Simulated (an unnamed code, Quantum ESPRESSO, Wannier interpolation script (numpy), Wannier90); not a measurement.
# Fe3Ge: intrinsic Hall effects, part 3 of 3

How large a transverse current does the Berry curvature of Fe3Ge drive, and how does it follow the filling?

unnamed code; PBE, plane waves, spinors with spin–orbit coupling; Wannier interpolation.

So far. Step 4 (Interpolation on dense meshes): On the meshes from coarse to fine the spin Hall component z:xy at 100 K reads -76, -93 and -80 (hbar/e) S/cm. The last step changes it by about 16 %, so the sum is not converged. Step 5 (Another try): Every frozen state needs a function of its own, and at some k-point this window holds more states than there are functions. The top of the frozen window has to come down.

## 6. A changed input

Level of this step: PBE plane-wave DFT on spinors with spin-orbit coupling, norm-conserving fully relativistic potentials; Wannier functions (unnamed code).

This run tests a mistake that is easy to make.

Contents of input.yaml:

```yaml
crystal:
  lattice:
    - [3.66050052, 0.0, 0.0]
    - [0.0, 3.66050052, 0.0]
    - [0.0, 0.0, 3.66050052]
  atoms:
    - { symbol: Fe, position: [0.0, 0.5, 0.5], spin: 2.8, spin_axis: [0.0, 0.0, 1.0] }
    - { symbol: Fe, position: [0.5, 0.5, 0.0], spin: 2.8, spin_axis: [0.0, 0.0, 1.0] }
    - { symbol: Fe, position: [0.5, 0.0, 0.5], spin: 2.8, spin_axis: [0.0, 0.0, 1.0] }
    - { symbol: Ge, position: [0.0, 0.0, 0.0] }
kpoints:
  mp_grid: { grid: [5, 5, 5] }
scf:
  occupations: { method: fermi_dirac, width: 0.05 }
  n_extra_bands: 36
  max_iter: 120
hamiltonian:
  xc: pbe
  pseudopotentials: { kind: nc_fr }
magnetization:
  noncollinear: true
  spin_orbit: true
basis:
  ecutwfc: 860.0
checkpoint:
  read: ck
  post_process_only: true
output:
  wannier:
    kmesh: [3, 3, 3]
    projections:
      - { species: Fe, l: s, shell: 4 }
      - { species: Fe, l: p, shell: 4 }
      - { species: Fe, l: d, shell: 3 }
      - { species: Ge, l: s, shell: 4 }
      - { species: Ge, l: p, shell: 4 }
    seedname: w
    disentanglement: { window: [5.99, 18.87], conv_tol: 1.0e-07, mix: 1.0 }
    minimise: true
    conv_tol: 1.0e-05
    max_iter: 1500
    write_tb: true
    ahc: { kmesh: [12, 12, 12], sigma_tolerance_s_per_cm: 50.0 }
```

On the command line:

```console
$ dft run input.yaml --threads 4 --pin off --max-ram 9216MiB --backend cpu --events-out ev --progress --plain --runs-dir out
```

Numbers of over 12 decimals in the logs are rounded to 6 here.

What it wrote:

```text
Warning: basis.ecutwfc = 860 eV is below the records' recommended 1224.512381 eV, and the density's cutoff is lower with it unless basis.ecutrho_ratio is high enough to keep the records' density cutoff: compare with a run at a higher cutoff
Fe: the file doesn't list 4p, so it is added from the neutral free atom
scf.n_extra_bands = 36 over 62 filled bands (N_el = 62.0): the run solves 98 bands
Engine: dft, aarch64-unknown-linux-gnu
Pseudopotentials: kind: nc_fr
Pseudopotential: Fe, nc_fr, valence charge 16, recommended cutoff 1224.512381 eV (normal), Fe.nc_fr.paw (PseudoDojo's, or run here from an input of PseudoDojo's: the run reads no file of this project's for it)
Pseudopotential: Ge, nc_fr, valence charge 14, recommended cutoff 1061.244064 eV (normal), Ge.nc_fr.paw (PseudoDojo's, or run here from an input of PseudoDojo's: the run reads no file of this project's for it)
Functional definition: PBE
  parameter kappa = 0.804
  parameter beta = 0.066725
  exchange = pbe_x(kappa = kappa, mu = beta*pi^2/3)
  correlation = pbe_c(beta = beta)
Crystal: 4 atoms, lattice volume = 49.048 Å³
Basis set: ecut = 860 eV, 2801 PW (Γ)
Bands: 98, of which v1, the nominal top of the filled ones, is band 62 counted from 1 (61 counted from 0)
Symmetry: 8 space group operations + 8 with time reversal
Magnetic group: BNS 123.345 (UNI 1005), of the structure as read, at distance tolerance 3.7e-5 Å
k-points: 18 of 125 (time reversal used)
Projection manifold: j_resolved (fully-relativistic pseudo-atomic orbitals)
Non-local potential: Fe, projectors of the file, l = 0: 2, l = 1: 4, l = 2: 4
Non-local potential: Ge, projectors of the file, l = 0: 2, l = 1: 4, l = 2: 4
Initial density: read from a saved state, or passed on in memory by an earlier SCF of this step, an earlier step, the calling program or the single point that the run made first
Stability of the state it starts from, as read at its close in the noncollinear treatment: not read negative (Ritz values of 1 − χ₀K, real part plus size of imaginary part, from 0.73 to 1.7, by the mixing steps under the symmetry group of the SCF that read it, where an eigenvalue check first deferred convergence)
Starting moments: Σ|m| = 8.4 μB on 3 of 4 sites; this step starts from the density that it was given
Initial wavefunctions: pseudopotential atomic-orbital guess
Functional: x = pbe(κ = 0.804, μ = 0.219515), c = pbe(β = 0.066725)
NSCF: frozen V_eff on 18 k-points
SCF 1: post-processed at a frozen density
NSCF: frozen V_eff on 8 k-points
WARN: eigensolver did not converge (k=3): 2 band(s) unlocked after 20 sweeps at ethr=6.03e-12 eV (storage-precision floor; scheduled 1.00e-12 eV) (lowest unlocked band 96, counted from 0; max residual 3.54e-5 eV among the unlocked bands, 3.54e-5 eV over every band; other slots of this pass that fall short are told together in one closing line; warning suppressed until the next SCF loop or pass starts)
WARN: eigensolver did not converge in 4 slots of this pass, the one above among them; of largest residual over every band (k=7): 2 band(s) unlocked (lowest unlocked band 96, counted from 0; max residual 1.01e-4 eV among the unlocked bands, 1.01e-4 eV over every band); of lowest unlocked band (k=3): band 96
the Wannier pass solved 8 of the 27 points of its mesh, and has the states at the others by symmetry: states obtained by the crystal's operations at points that were solved too leave a residual of 9.77e-13 eV (read by the count's bands and the next), within 1.11e-5 eV
post-processed at a frozen density (a non-self-consistent diagonalisation pass)
Frozen density: held to its close (this run's Kohn–Sham map moves it by 1.016 times the closing residual that it is held to, a close tighter than 2.5e-8 e/Å³ being held as that figure; up to 4 times is held)
Magnetization: |M| = 6.8386 μB,  M = (+0.0000, -0.0000, +6.8386) μB
Absolute magnetization: 7.4673 μB (∫|m|)
  site 0: m = (-0.0000, -0.0000, +2.3683) μB, |m| = 2.3683 μB  (R = 1.07 Å)
  site 1: m = (+0.0000, -0.0000, +2.3682) μB, |m| = 2.3682 μB  (R = 1.07 Å)
  site 2: m = (+0.0000, -0.0000, +2.3683) μB, |m| = 2.3683 μB  (R = 1.07 Å)
  site 3: m = (+0.0000, +0.0000, -0.1302) μB, |m| = 0.1302 μB  (R = 1.07 Å)
Free energy (F): -12657.578342 eV
Harris-Foulkes:  -12657.578342 eV  (|F-HF|=8.97e-10)
Internal energy: -12657.563757 eV  (E = F + TS)
E sigma→0 (E₀):  -12657.571050 eV
Entropy (-TS):   -0.014584 eV (-3.646 meV/atom)
Fermi energy:    18.374025 eV
--- Per-component energies (eV) ---
  E_band       = -692.852784
  E_kinetic    = 6510.340330
  E_local      = -9693.569129  (includes V_loc(G=0)·N_el)
  E_nonlocal   = -1842.657415
  E_hartree    = 3094.284597
  E_xc         = -2046.411781
  E_vxc        = -1855.534072  (∫ρ·V_xc dr)
  E_ewald      = -8679.550360
  E_smearing   = -0.014584  (= −TS)
  E_closure    = 0.000000  (closes the sum)
  Σ components = -12657.578342   (vs F -12657.578342, Δ=0.00e0)
--- Band table (eV; the first three rows and the last of 18) ---
  k-point 0: bands = [... 58 lower, 17.1677, 17.4183, 17.8186, 17.8364, 17.8539, 18.6615, 18.6788, 18.6993, ... 32 higher]
  k-point 1: bands = [... 58 lower, 17.1829, 17.3885, 17.7877, 18.5164, 18.7874, 18.8498, 19.0603, 19.1148, ... 32 higher]
  k-point 2: bands = [... 58 lower, 17.3012, 17.7649, 17.7802, 18.2096, 18.7179, 18.7768, 19.0192, 19.0640, ... 32 higher]
  k-point 17: bands = [... 58 lower, 17.4968, 17.5141, 17.5484, 17.6892, 17.7073, 17.7753, 18.8123, 18.9876, ... 32 higher]
Error: output.wannier: at mesh point 0 (counted from 0) output.wannier.disentanglement.window holds 32 states for 62 functions, beside 0 of inner shells that are left out. Raise the window's top, and output.wannier.disentanglement.top_band where it is typed. No Wannier file is written
```

Wall time 25 s (4 threads of Arm Neoverse V1, shared host); peak memory 0.81 GiB.

The run ended with an error.

The program's message: “Error: output.wannier: at mesh point 0 (counted from 0) output.wannier.disentanglement.window holds 32 states for 62 functions, beside 0 of inner shells that are left out. Raise the window's top, and …”

The fault put into the input: outer window too narrow.

The subspace is picked from the outer window, which must hold at least as many states as functions at every k-point. Its top has to go up.

## 7. Summary of results

```json
{"state": "ferromagnetic", "anomalous Hall conductivity at 100 K (yz, zx, xy)": "0, 0, 18 S/cm", "anomalous Nernst conductivity at 100 K": "0, 0, 1.3 A/(m K), in doubt", "spin Hall conductivity z:xy (spin:current,field) at 100 K": "-80 (hbar/e) S/cm", "Wannier functions": "62, miss along the path 36 meV r.m.s. near the Fermi energy"}
```

At 100 K the intrinsic Hall conductivity along the spin axis is 18 S/cm (in doubt, see below). The spin Hall conductivity z:xy is -80 (hbar/e) S/cm (in doubt, see below). In doubt: the Hall value (not converged in the mesh; on the coarsest mesh the averaging over the point group removed a part that isn't small against it), the Nernst value (not converged in the mesh; not checked against a second model) and the spin Hall value (not converged in the mesh; on the coarsest mesh the averaging over the point group removed a part that isn't small against it). A shift of the Fermi energy by ±0.1 eV moves the largest component between -259 and 18.2 S/cm, so doping, disorder or another functional can change it much. The curve is so steep there that the model's miss of 36 meV alone stands for about 60 S/cm. The curvature on the map reaches about 110 Å². The search found 5 touching points with a Chern number within 0.2 eV of the Fermi energy; their charges sum to -1, so the list is not whole. In the results only the spin Hall component with the spin along the moments is given; where spin–orbit splittings are small, it also hangs on the damping of close pairs (0.02 eV here). Only the intrinsic part is computed; wherever there are carriers, scattering adds side-jump and skew parts of either sign. The typed magnetic state was kept; it was not shown to be the lowest, and a real sample may order otherwise. The cell comes from a database of computed structures and need not be a phase that has been made.

[Logs and program files are shortened in this print: banners, set-up blocks, solver, clock and traceback lines can be left out without a mark of their own.]

[Logs are printed without paths, hosts, clocks, repeated set-up lines and the standing remarks that a program may print on its own settings, such as how far it seeks lower states.]

[Hosts, paths, dates, database ids (printed as entryN), source tags and the programs' standing remarks are cut or masked in the printed files.]

[Where a cell is said to come from a database of computed structures, the database is the Materials Project.]

[Lattice constants of own cells that a recipe calls measured were typed without a cited source.]

[This study's Quantum ESPRESSO runs used version 7.5.]
